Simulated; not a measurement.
# The substitutional impurity Ta_Ga in GaN (P6_3mc) at charge −1

One charge state (−1) of a substitutional impurity in GaN (P6_3mc), run in a cell of 72 host atoms with 1 Ga taken out and 1 Ta put in.

Main program and level: unnamed code; plane-wave PAW DFT, r2SCAN; relaxation and single points of a defect supercell at fixed charge in a uniform background.

## Step 1: Set-up

The cell holds 72 atoms: 35 Ga, 36 N and 1 Ta. Its edges and angles: a = 9.550 Å, b = 9.550 Å, c = 10.368 Å, α = 90.0°, β = 90.0°, γ = 120.0°. It derives from GaN (space group P6_3mc). Nearest the centre at fractional (0.444, 0.556, 0.500): Ta34 at 0.00 Å, N11 at 1.95 Å, N43 at 1.95 Å, N35 at 1.95 Å, N40 at 1.95 Å, Ga9 at 3.18 Å, Ga13 at 3.18 Å, Ga41 at 3.18 Å. The cell carries charge −1.

Coordinates:

```xyz
72
Lattice="9.5498 0.0000 0.0000 -4.7749 8.2704 0.0000 0.0000 0.0000 10.3677" Properties=species:S:1:pos:R:3 pbc="T T T"
Ga    1.5916    0.9189    2.5873
Ga    0.0000    1.8379    5.1792
N     1.5916    0.9189    4.5405
N     0.0000    1.8379    1.9486
Ga    1.5916    0.9189    7.7711
Ga    0.0000    1.8379   10.3630
N     1.5916    0.9189    9.7243
N     0.0000    1.8379    7.1324
Ga    0.0000    3.6757    2.5873
Ga   -1.5916    4.5947    5.1792
N     0.0000    3.6757    4.5405
N    -1.5916    4.5947    1.9486
Ga    0.0000    3.6757    7.7711
Ga   -1.5916    4.5947   10.3630
N     0.0000    3.6757    9.7243
N    -1.5916    4.5947    7.1324
Ga   -1.5916    6.4325    2.5873
Ga   -3.1833    7.3515    5.1792
N    -1.5916    6.4325    4.5405
N    -3.1833    7.3515    1.9486
Ga   -1.5916    6.4325    7.7711
Ga   -3.1833    7.3515   10.3630
N    -1.5916    6.4325    9.7243
N    -3.1833    7.3515    7.1324
Ga    4.7749    0.9189    2.5873
Ga    3.1833    1.8379    5.1792
N     4.7749    0.9189    4.5405
N     3.1833    1.8379    1.9486
Ga    4.7749    0.9189    7.7711
Ga    3.1833    1.8379   10.3630
N     4.7749    0.9189    9.7243
N     3.1833    1.8379    7.1324
Ga    3.1833    3.6757    2.5873
Ta    1.5916    4.5947    5.1792
N     3.1833    3.6757    4.5405
N     1.5916    4.5947    1.9486
Ga    3.1833    3.6757    7.7711
Ga    1.5916    4.5947   10.3630
N     3.1833    3.6757    9.7243
N     1.5916    4.5947    7.1324
Ga    1.5916    6.4325    2.5873
Ga    0.0000    7.3515    5.1792
N     1.5916    6.4325    4.5405
N     0.0000    7.3515    1.9486
Ga    1.5916    6.4325    7.7711
Ga    0.0000    7.3515   10.3630
N     1.5916    6.4325    9.7243
N     0.0000    7.3515    7.1324
Ga    7.9582    0.9189    2.5873
Ga    6.3665    1.8379    5.1792
N     7.9582    0.9189    4.5405
N     6.3665    1.8379    1.9486
Ga    7.9582    0.9189    7.7711
Ga    6.3665    1.8379   10.3630
N     7.9582    0.9189    9.7243
N     6.3665    1.8379    7.1324
Ga    6.3665    3.6757    2.5873
Ga    4.7749    4.5947    5.1792
N     6.3665    3.6757    4.5405
N     4.7749    4.5947    1.9486
Ga    6.3665    3.6757    7.7711
Ga    4.7749    4.5947   10.3630
N     6.3665    3.6757    9.7243
N     4.7749    4.5947    7.1324
Ga    4.7749    6.4325    2.5873
Ga    3.1833    7.3515    5.1792
N     4.7749    6.4325    4.5405
N     3.1833    7.3515    1.9486
Ga    4.7749    6.4325    7.7711
Ga    3.1833    7.3515   10.3630
N     4.7749    6.4325    9.7243
N     3.1833    7.3515    7.1324
```

The host's dielectric constants go in as inputs: (5.83, 5.83, 6.02) for the electrons alone, (10.10, 10.10, 11.19) with the ions, computed on the host (DFPT, PBEsol, on the r2SCAN cell), and a cell off the functional's own equilibrium shifts the ionic part.

The cell's shortest repeat is 9.5 Å.

Spin is on, and the cell's moment is fixed at 1 μB.

## Step 2: Relaxation, r2SCAN

Random displacements of about 0.05 Å break the site symmetry at the start, so that the relaxation can reach a distorted minimum if there is one. Forces are taken at one point at (¼, ¼, ¼). The cell holds 1 electron more than the neutral one, with a uniform background that keeps it neutral on the whole. The electron count is odd, so at least one spin is unpaired; this run locks the moment at 1 μB.

Contents of qm1_M1.relax/input.yaml:

```yaml
crystal:
  lattice:
    - [3.18327254, 0.0, 0.0]
    - [-1.59163627, 2.75679489, 0.0]
    - [0.0, 0.0, 5.18383161]
  atoms:
    - { symbol: Ga, position: [0.66666667, 0.33333333, 0.49910624] }
    - { symbol: Ga, position: [0.33333333, 0.66666667, 0.99910624] }
    - { symbol: "N", position: [0.66666667, 0.33333333, 0.87589376] }
    - { symbol: "N", position: [0.33333333, 0.66666667, 0.37589376] }
  supercell: [3, 3, 2]
  defects: [{ substitution: { at: 33, symbol: Ta } }]
total_charge: -1
basis:
  ecutwfc: 500
  xc_grid: 2
hamiltonian:
  xc: r2scan
  pseudopotentials: { kind: paw, paw: { folder: soft_1 } }
kpoints:
  mp_grid: { grid: [1, 1, 1], shift: [0.25, 0.25, 0.25] }
magnetization:
  spin_polarized: true
  initial_magnetization: 1
  spin_locking: { lock_magnetization: hard }
scf:
  occupations: { method: fixed }
  max_iter: 100
output:
  forces: true
  charged_corrections: { epsilon: [5.83, 5.83, 6.02], static_epsilon: [10.1, 10.1, 11.19] }
relax:
  f_tol: 0.02
  max_steps: 80
  random_displacement: { amplitude: 0.05, seed: 4932 }
checkpoint:
  write: "../qm1_M1.relax.run"
  compress: false
  write_wavefunctions: true
  write_every: 100000
```

Run with:

```bash
> dft run input.yaml --threads 4 --pin off --max-ram 15073MiB --backend cpu --events-out ev --progress --plain --runs-dir out
```

Numbers of over 12 decimals in the logs are rounded to 6 here.

Log:

```text
[... repeated set-up lines and file paths are left out, and long positions are rounded to six places ...]
Warning: This run holds its total moment fixed (magnetization.spin_locking.lock_magnetization: hard) and mixes its density by anderson or broyden (scf.mixing.algorithm, typed or taken by auto). [...]
Engine: dft, aarch64-unknown-linux-gnu
Pseudopotentials: kind: paw
Pseudopotential: Ga, paw, valence charge 13, recommended cutoff 500 eV (meta_gga), soft_1/Ga.paw
Pseudopotential: N, paw, valence charge 5, recommended cutoff 500 eV (meta_gga), soft_1/N.paw
Pseudopotential: Ta, paw, valence charge 13, recommended cutoff 500 eV (meta_gga), soft_1/Ta.paw
Functional definition: r2SCAN
  parameter k0 = 0.174
  parameter k1 = 0.065
  parameter a1 = 4.9479
  exchange = r2scan_x(k0 = k0, k1 = k1, a1 = a1)
  correlation = r2scan_c
Crystal: 72 atoms, lattice volume = 818.845 Å³
Basis set: ecut = 500 eV, 20899 PW (Γ), exchange–correlation on 144×144×160 points (8 copies of the dense FFT grid, shifted against one another)
Bands: 397, of which v1, the nominal top of the filled ones, is band 325 counted from 1 (324 counted from 0)
Symmetry: 1 space group operations
k-points: 1
Non-local potential: Ga, projectors of the file, l = 0: 2, l = 1: 2, l = 2: 3, l = 3: 1
Non-local potential: N, projectors of the file, l = 0: 2, l = 1: 2, l = 2: 1
Non-local potential: Ta, projectors of the file, l = 0: 3, l = 1: 2, l = 2: 2, l = 3: 1
PAW form: soft (Blöchl's): semilocal exchange-correlation on the pseudo side does not see the compensation charge
PAW frozen core: Ga, regenerated for the run's functional (the file was generated under x = pbe(κ = 0.804, μ = 0.219515), c = pbe(β = 0.066725))
PAW frozen core: N, regenerated for the run's functional (the file was generated under x = pbe(κ = 0.804, μ = 0.219515), c = pbe(β = 0.066725))
PAW frozen core: Ta, regenerated for the run's functional (the file was generated under x = pbe(κ = 0.804, μ = 0.219515), c = pbe(β = 0.066725))
PAW one-centre angular grid: Ga, 590 points (default); XC on 160 Gauss nodes
PAW one-centre angular grid: N, 302 points (default); XC on 160 Gauss nodes
PAW one-centre angular grid: Ta, 590 points (default); XC on 160 Gauss nodes
Initial density: superposition of atomic densities (chi_scale 0.1, normalization cell, long waves kept (reshape's long-wave potential 0.15 eV rms))
Starting moments: Σ|m| = 1 μB on 72 of 72 sites
Initial wavefunctions: pseudopotential atomic-orbital guess
Functional: x = r2scan, c = r2scan; τ floored in thin density (d = 2e-4 eV/Å³)
SCF iter   1: F=—  HF=-156503.843121 eV  |F-HF|=—  |Δ(HF+E_count)|=         —  Δρ=5.62e-2 (↑5.56e-2 ↓5.62e-2)  dr2=9.68e1  dr2_τ=2.76e0  dr2_m=2.15e-1  M=1.000 μB ∫|m|=1.057 μB  β_m=1.20  ethr=3.10e-3  ⟨swp⟩=5.0  Hψ=2097  notcnv=0  defer=138
preconditioner: auto → Resta (q_TF=auto, 2.625 Å⁻¹)  ε∞=4.5  [insulator: Δε(μ)=0.154 eV  Ē_g=17.458 eV  n_scr=236 (ndim 8)  ℏωp=32.9 eV  f_vac=0.000  ε∞_Penn≈4.5]
spin=Collinear: Resta preconditioning applied to the charge; magnetization (m = ρ↑ − ρ↓) channel mixes plain (no charge-response kernel on spin).
SCF iter   2: F=—  HF=-156489.733250 eV  |F-HF|=—  |Δ(HF+E_count)|=    1.41e1  Δρ=3.56e-2 (↑3.56e-2 ↓3.55e-2)  dr2=3.18e1  dr2_τ=2.35e-1  dr2_m=6.58e-3  M=1.000 μB ∫|m|=1.167 μB  β_m=1.20  ethr=3.10e-3  ⟨swp⟩=3.0  Hψ=1525  notcnv=0  defer=138  κ⁻¹=1.0e0(r=1)
SCF iter   3: F=—  HF=-156487.709051 eV  |F-HF|=—  |Δ(HF+E_count)|=    2.02e0  Δρ=2.18e-2 (↑2.18e-2 ↓2.04e-2)  dr2=1.06e1  dr2_τ=2.19e-1  dr2_m=1.02e-1  M=1.000 μB ∫|m|=2.063 μB  β_m=1.20  ethr=3.10e-3  ⟨swp⟩=3.0  Hψ=1538  notcnv=0  defer=137  κ⁻¹=4.1e-1(r=2)
SCF iter   4: F=—  HF=-156487.883904 eV  |F-HF|=—  |Δ(HF+E_count)|=   1.75e-1  Δρ=1.24e-2 (↑1.24e-2 ↓1.22e-2)  dr2=2.94e0  dr2_τ=2.72e-2  dr2_m=5.52e-3  M=1.000 μB ∫|m|=2.540 μB  β_m=1.20  ethr=1.64e-3  ⟨swp⟩=2.5  Hψ=1431  notcnv=0  defer=136  κ⁻¹=2.2e-2(r=3)
SCF iter   5: F=—  HF=-156487.873580 eV  |F-HF|=—  |Δ(HF+E_count)|=   1.03e-2  Δρ=6.99e-3 (↑6.99e-3 ↓5.73e-3)  dr2=9.68e-1  dr2_τ=1.83e-2  dr2_m=5.41e-2  M=1.000 μB ∫|m|=2.018 μB  β_m=1.20  ethr=4.53e-4  ⟨swp⟩=2.5  Hψ=1419  notcnv=0  defer=139  κ⁻¹=8.0e-3(r=4)
SCF iter   6: F=—  HF=-156487.977277 eV  |F-HF|=—  |Δ(HF+E_count)|=   1.04e-1  Δρ=5.31e-3 (↑5.31e-3 ↓3.55e-3)  dr2=1.17e0  dr2_τ=1.07e-2  dr2_m=1.74e-2  M=1.000 μB ∫|m|=1.457 μB  β_m=1.20  ethr=1.49e-4  ⟨swp⟩=3.0  Hψ=1426  notcnv=0  defer=141  κ⁻¹=1.8e-3(r=5)
SCF iter   7: F=—  HF=-156487.856574 eV  |F-HF|=—  |Δ(HF+E_count)|=   1.21e-1  Δρ=2.59e-3 (↑2.27e-3 ↓2.59e-3)  dr2=2.04e-1  dr2_τ=1.96e-3  dr2_m=2.99e-3  M=1.000 μB ∫|m|=1.349 μB  β_m=1.20  ethr=1.49e-4  ⟨swp⟩=3.5  Hψ=1424  notcnv=0  defer=141  κ⁻¹=1.2e-3(r=6)
SCF iter   8: F=—  HF=-156487.940171 eV  |F-HF|=—  |Δ(HF+E_count)|=   8.36e-2  Δρ=6.06e-3 (↑6.06e-3 ↓1.13e-3)  dr2=8.17e-1  dr2_τ=1.95e-2  dr2_m=7.53e-2  M=1.000 μB ∫|m|=2.135 μB  β_m=1.20  ethr=3.14e-5  ⟨swp⟩=3.0  Hψ=1426  notcnv=0  defer=141  κ⁻¹=4.2e-4(r=7)
SCF iter   9: F=—  HF=-156487.921903 eV  |F-HF|=—  |Δ(HF+E_count)|=   1.83e-2  Δρ=2.49e-3 (↑2.49e-3 ↓1.05e-3)  dr2=1.39e-1  dr2_τ=2.78e-3  dr2_m=9.94e-3  M=1.000 μB ∫|m|=2.148 μB  β_m=1.20  ethr=3.14e-5  ⟨swp⟩=4.5  Hψ=1327  notcnv=0  defer=141  κ⁻¹=1.1e-4(r=8)
SCF iter  10: F=—  HF=-156487.925099 eV  |F-HF|=—  |Δ(HF+E_count)|=   3.20e-3  Δρ=1.22e-3 (↑1.22e-3 ↓7.69e-4)  dr2=3.06e-2  dr2_τ=4.85e-4  dr2_m=1.53e-3  M=1.000 μB ∫|m|=2.140 μB  β_m=1.20  ethr=2.15e-5  ⟨swp⟩=2.5  Hψ=1423  notcnv=0  defer=141  κ⁻¹=9.9e-5(r=8)
SCF iter  11: F=—  HF=-156487.928829 eV  |F-HF|=—  |Δ(HF+E_count)|=   3.73e-3  Δρ=3.96e-4 (↑3.96e-4 ↓2.42e-4)  dr2=2.63e-3  dr2_τ=4.97e-5  dr2_m=2.71e-4  M=1.000 μB ∫|m|=2.079 μB  β_m=1.20  ethr=4.72e-6  ⟨swp⟩=2.5  Hψ=1418  notcnv=0  defer=141  κ⁻¹=6.8e-5(r=8)
SCF iter  12: F=—  HF=-156487.929771 eV  |F-HF|=—  |Δ(HF+E_count)|=   9.42e-4  Δρ=3.63e-4 (↑3.63e-4 ↓9.90e-5)  dr2=2.59e-3  dr2_τ=5.95e-5  dr2_m=2.28e-4  M=1.000 μB ∫|m|=2.068 μB  β_m=1.20  ethr=4.06e-7  ⟨swp⟩=2.0  Hψ=1381  notcnv=0  defer=141  κ⁻¹=3.5e-5(r=8)
SCF iter  13: F=—  HF=-156487.929807 eV  |F-HF|=—  |Δ(HF+E_count)|=   3.62e-5  Δρ=1.31e-4 (↑1.31e-4 ↓6.12e-5)  dr2=3.06e-4  dr2_τ=5.72e-6  dr2_m=2.32e-5  M=1.000 μB ∫|m|=2.077 μB  β_m=1.20  ethr=3.98e-7  ⟨swp⟩=2.0  Hψ=1311  notcnv=0  defer=141  κ⁻¹=1.4e-5(r=8)
SCF iter  14: F=—  HF=-156487.929889 eV  |F-HF|=—  |Δ(HF+E_count)|=   8.23e-5  Δρ=8.02e-5 (↑8.02e-5 ↓3.22e-5)  dr2=1.17e-4  dr2_τ=2.36e-6  dr2_m=1.04e-5  M=1.000 μB ∫|m|=2.080 μB  β_m=1.20  ethr=4.72e-8  ⟨swp⟩=2.0  Hψ=1311  notcnv=0  defer=141  κ⁻¹=4.0e-6(r=8)
[...]
SCF iter   3: F=—  HF=-156490.256181 eV  |F-HF|=—  |Δ(HF+E_count)|=   5.55e-6  Δρ=1.30e-4 (↑1.29e-4 ↓1.30e-4)  dr2=2.29e-4  dr2_τ=1.96e-6  dr2_m=2.29e-7  M=1.000 μB ∫|m|=2.743 μB  β_m=1.20  ethr=8.12e-8  ⟨swp⟩=2.0  Hψ=1311  notcnv=0  defer=131  κ⁻¹=3.3e-2(r=2)
SCF iter   4: F=—  HF=-156490.256203 eV  |F-HF|=—  |Δ(HF+E_count)|=   2.21e-5  Δρ=3.50e-5 (↑3.10e-5 ↓3.50e-5)  dr2=2.58e-5  dr2_τ=2.94e-7  dr2_m=2.62e-7  M=1.000 μB ∫|m|=2.743 μB  β_m=1.20  ethr=3.52e-8  ⟨swp⟩=2.0  Hψ=1312  notcnv=0  defer=131  κ⁻¹=2.8e-3(r=3)
SCF iter   5: F=—  HF=-156490.256755 eV  |F-HF|=—  |Δ(HF+E_count)|=   5.52e-4  Δρ=1.48e-5 (↑1.48e-5 ↓1.48e-5)  dr2=5.73e-6  dr2_τ=4.40e-8  dr2_m=3.08e-8  M=1.000 μB ∫|m|=2.742 μB  β_m=1.20  ethr=3.98e-9  ⟨swp⟩=2.0  Hψ=1312  notcnv=0  defer=131  κ⁻¹=7.6e-4(r=4)
SCF iter   6: F=—  HF=-156490.256756 eV  |F-HF|=—  |Δ(HF+E_count)|=   1.18e-6  Δρ=9.28e-6 (↑8.97e-6 ↓9.28e-6)  dr2=1.94e-6  dr2_τ=1.47e-8  dr2_m=1.20e-8  M=1.000 μB ∫|m|=2.743 μB  β_m=1.20  ethr=8.83e-10  ⟨swp⟩=2.0  Hψ=1312  notcnv=0  defer=131  κ⁻¹=2.6e-4(r=5)
SCF iter   7: F=—  HF=-156490.256757 eV  |F-HF|=—  |Δ(HF+E_count)|=   2.52e-7  Δρ=2.77e-6 (↑2.77e-6 ↓2.44e-6)  dr2=1.53e-7  dr2_τ=1.99e-9  dr2_m=5.23e-9  M=1.000 μB ∫|m|=2.743 μB  β_m=1.20  ethr=2.98e-10  ⟨swp⟩=2.0  Hψ=1312  notcnv=0  defer=131  κ⁻¹=3.9e-5(r=6)
SCF iter   8: F=-156490.256757 eV  HF=-156490.256757 eV  |F-HF|=5.57e-8  |Δ(HF+E_count)|=   6.53e-8  Δρ=1.50e-6 (↑1.50e-6 ↓1.43e-6)  dr2=4.93e-8  dr2_τ=5.24e-10  dr2_m=5.96e-10  M=1.000 μB ∫|m|=2.743 μB  ethr=1.54e-11  ⟨swp⟩=3.5  Hψ=2101  notcnv=0
SCF 7 converged in 8 iterations: F = -156490.256757 eV  dr2 = 4.93e-8
relax step   7: F+E_penalty+E_count = -156490.25675670 eV  Δ(F+E_penalty+E_count) = -1.623e-4 eV  max|allowed force component| = 1.153e-2 eV/Å  Δτ_max = 0.0075 Å  (8 SCF iters, accepted)
NSCF: frozen V_eff on 1 k-points
the band table was solved once a step of the walk had ended and its energy, with any forces and stress, was formed, with the checks that follow a solve (3005 applications of the Hamiltonian). They found nothing against the state; [...]
iter 1 solved again at ethr=7.57e-12 eV; its pass at ethr=3.10e-3 eV (dr2=4.91e-8 eV) is discarded
SCF iter   1: F=—  HF=-156490.256757 eV  |F-HF|=—  |Δ(HF+E_count)|=         —  Δρ=1.50e-6 (↑1.50e-6 ↓1.43e-6)  dr2=4.93e-8  dr2_τ=5.24e-10  dr2_m=5.96e-10  M=1.000 μB ∫|m|=2.743 μB  β_m=1.20  ethr=7.57e-12  ⟨swp⟩=1.0  Hψ=2206  notcnv=0
SCF iter   2: F=-156490.256757 eV  HF=-156490.256757 eV  |F-HF|=3.50e-8  |Δ(HF+E_count)|=   3.23e-8  Δρ=1.11e-6 (↑1.11e-6 ↓1.10e-6)  dr2=2.81e-8  dr2_τ=2.55e-10  dr2_m=5.97e-11  M=1.000 μB ∫|m|=2.743 μB  ethr=7.57e-12  ⟨swp⟩=3.0  Hψ=1779  notcnv=0
SCF 8 converged in 2 iterations: F = -156490.256757 eV  dr2 = 2.81e-8
NSCF: frozen V_eff on 1 k-points
the band table was solved once a step of the walk had ended and its energy, with any forces and stress, was formed, with the checks that follow a solve (2241 applications of the Hamiltonian). They found nothing against the state; [...]
SCF converged after 2 iterations
Stability not checked: this state was not tested for a lower state beside it, because the mixer in use, unlike msr1, does not test its closes by its own steps (another_mixer; see scf.mixing.algorithm and scf.lower_state_search)
Magnetization: 1.0000 μB (325.0000 up, 324.0000 down)
Absolute magnetization: 2.7241 μB (∫|ρ↑−ρ↓|, with the PAW one-centre terms)
Spin contamination: 0.9789 ħ² per cell (⟨S²⟩ above its minimum at these occupations)
Per-site moments (μB) at R_I (Å): [(-0.00161129, 0.801215), (0.00113128, 0.793991), (-0.015865, 0.803602), [... 69 left out ...]
Free energy (F): -156490.256757 eV
Harris-Foulkes:  -156490.256757 eV  (|F-HF|=3.50e-8)
Internal energy: -156490.256757 eV  (E = F + TS)
E sigma→0 (E₀):  -156490.256757 eV
Fermi energy:    13.451227 (↑ 12.862023, ↓ 13.451227) eV
--- Per-component energies (eV) ---
  E_band       = -600.011051
  E_kinetic    = 8974.511907
  E_local      = -50338.461825  (includes V_loc(G=0)·N_el)
  E_nonlocal   = -1830.832792
  E_hartree    = 31759.191881
  E_xc         = -4437.449354
  E_vxc        = -5270.077113  (∫ρ·V_xc dr)
  E_paw        = -83408.250692  (= ΣΔE_a)
  E_vpaw       = -15940.243450  (= ΣTr[D̂ρ^β])
  E_aug_tail   = 0.000868  (compensation charges beyond the density's cutoff)
  E_vtau       = 286.709260  (kinetic-family band-sum trace: ∫τ·v_τ [+ j·A + Jᵃ·Aᵃ] dr)
  E_ewald      = -57184.288593
  E_core_change = -24.678157  (= ΣΔE_core)
  E_smearing   = -0.000000  (= −TS)
  E_closure    = -0.000000  (closes the sum)
  E_deformation_potential = -18.322559  (in the stress; not in F)
  Σ components = -156490.256757   (vs F -156490.256757, Δ=0.00e0)
--- Forces (eV/Å), atoms counted from 1 ---
  atom   1  Ga    -0.00075971    -0.00230290    -0.00322728
  atom   2  Ga    -0.00434580    -0.00477378     0.00209780
  [... 6 atoms left out ...]
  atom   9  Ga     0.00024264     0.00342217    -0.00419488
  [... 1 atom left out ...]
  atom  11  N     -0.00215379    -0.00022995     0.00393013
  [... 1 atom left out ...]
  atom  13  Ga     0.00618114     0.00261150    -0.00015652
  [... 19 atoms left out ...]
  atom  33  Ga     0.00116820     0.00236969    -0.00418338
  atom  34  Ta     0.00231860     0.00274516    -0.00265058
  atom  35  N     -0.00138355     0.00213232     0.00681134
  [... 4 atoms left out ...]
  atom  40  N      0.00187436    -0.00552865     0.00339277
  atom  41  Ga    -0.00009574    -0.00499952    -0.00046213
  [... 1 atom left out ...]
  atom  43  N     -0.00114673     0.00710378    -0.00746991
  [... 1 atom left out ...]
  atom  45  Ga    -0.00026376    -0.00728209    -0.00022796
  [... 27 atoms left out ...]
  max |Σ_I F_I| component: 6.86e-3 eV/Å
--- Charged-cell corrections in eV (Makov–Payne, q = -1.000 e, ε = [10.100, 10.100, 11.190]) ---
  F (periodic)     = -156490.256757  (uncorrected; the corrections below are reported, never added to it)
  E_corr1          = +0.209877  (monopole, q²α_M/2ε̄L, of the cell on which ε is isotropic)
  F Makov-Payne    = -156490.046880  (F + E_corr1; no measured alignment; for a localised charge, not one spread in a band: unchecked)
  no potential alignment in this run, which stands beside a crystal: run the host's input off dft write-host-input, and read the two finished runs by dft place-levels (neither reads a slab, a wire or a sheet, whose cell leaves a vacuum)
--- Band table (eV) ---
  k-point 0 ↑: bands = ["-57.7062", "-23.9739", "-23.9662", "-23.8978", [... 389 left out ...] "18.7557", "18.8124", "18.8659", "19.0226"]
  k-point 0 ↓: bands = ["-57.0759", "-23.1317", "-23.1084", "-22.7248", [... 389 left out ...] "18.7440", "18.7911", "18.8710", "19.0199"]
--- Relaxed structure (7 steps of the walk, 7 accepted, 0 SCFs on fresh bases) ---
  F+E_penalty+E_count = -156490.25675670 eV   max|allowed force component| = 1.153e-2 eV/Å
  atoms:
    - { symbol: Ga, position: [0.222694, 0.110683, 0.250231] }
    - { symbol: Ga, position: [0.107233, 0.218254, 0.501278] }
    [... 6 atoms left out ...]
    - { symbol: Ga, position: [0.216610, 0.440879, 0.247079] }
    [... 1 atom left out ...]
    - { symbol: N, position: [0.204468, 0.435361, 0.434021] }
    [... 1 atom left out ...]
    - { symbol: Ga, position: [0.224092, 0.444331, 0.750432] }
    [... 19 atoms left out ...]
    - { symbol: Ga, position: [0.558630, 0.441012, 0.247943] }
    - { symbol: Ta, position: [0.444415, 0.555442, 0.481218] }
    - { symbol: N, position: [0.564779, 0.435199, 0.435517] }
    [... 4 atoms left out ...]
    - { symbol: N, position: [0.444966, 0.553882, 0.689008] }
    - { symbol: Ga, position: [0.559012, 0.783261, 0.246615] }
    [... 1 atom left out ...]
    - { symbol: N, position: [0.564757, 0.795207, 0.433716] }
    [... 1 atom left out ...]
    - { symbol: Ga, position: [0.555013, 0.775100, 0.750144] }
    [... 27 atoms left out ...]
```

Elapsed: 9.7 min, on 4 threads of Arm Neoverse V1, shared host; peak memory 5 GiB; 38 min of CPU time.

Step by step:

```
step  energy less that of the first step (eV)  largest force component (eV/Å)
   1                                   0.0000                          3.1092
   2                                  -1.8140                          1.1924
   3                                  -2.2102                          1.2015
   4                                  -2.3220                          0.1708
   5                                  -2.3259                          0.0471
   6                                  -2.3267                          0.0312
   7                                  -2.3268                          0.0115
```

The atoms that moved most (Å, from the sites as typed, ahead of the random displacement, the mean shift of all atoms taken out):

```
atom      dx      dy      dz  length
Ta34  -0.005   0.004  -0.192   0.192
 N43  -0.001   0.149  -0.046   0.156
 N11  -0.132  -0.070  -0.042   0.155
 N35   0.126  -0.072  -0.027   0.148
 N36  -0.001   0.001   0.071   0.071
Ga41   0.001   0.050  -0.032   0.060
 Ga9  -0.042  -0.025  -0.027   0.056
Ga33   0.040  -0.024  -0.018   0.050
```

The largest force component ends at 0.0115 eV/Å, within the tolerance of 0.02 eV/Å. The energy fell by 2.33 eV, counted from the randomly displaced start.

Neighbours of Ta34 at the end:

```
atom  distance (Å)
 N43         2.043
 N11         2.044
 N35         2.046
 N40         2.154
 N36         2.968
Ga33         3.070
 Ga9         3.073
Ga41         3.077
```

(Continued in part 2 of 2.)

[Logs are printed without paths, hosts, clocks, repeated set-up lines and the standing remarks that a program may print on its own settings, such as how far it seeks lower states.]

[Hosts, paths, dates, database ids (printed as entryN), source tags and the programs' standing remarks are cut or masked in the printed files.]

[A defect's name tells the site on which it was built; relaxed atoms can leave that site.]

[For some hosts the program warned that the k-mesh of the response run may be too coarse for force constants and the static dielectric constant; such warnings are not shown here.]
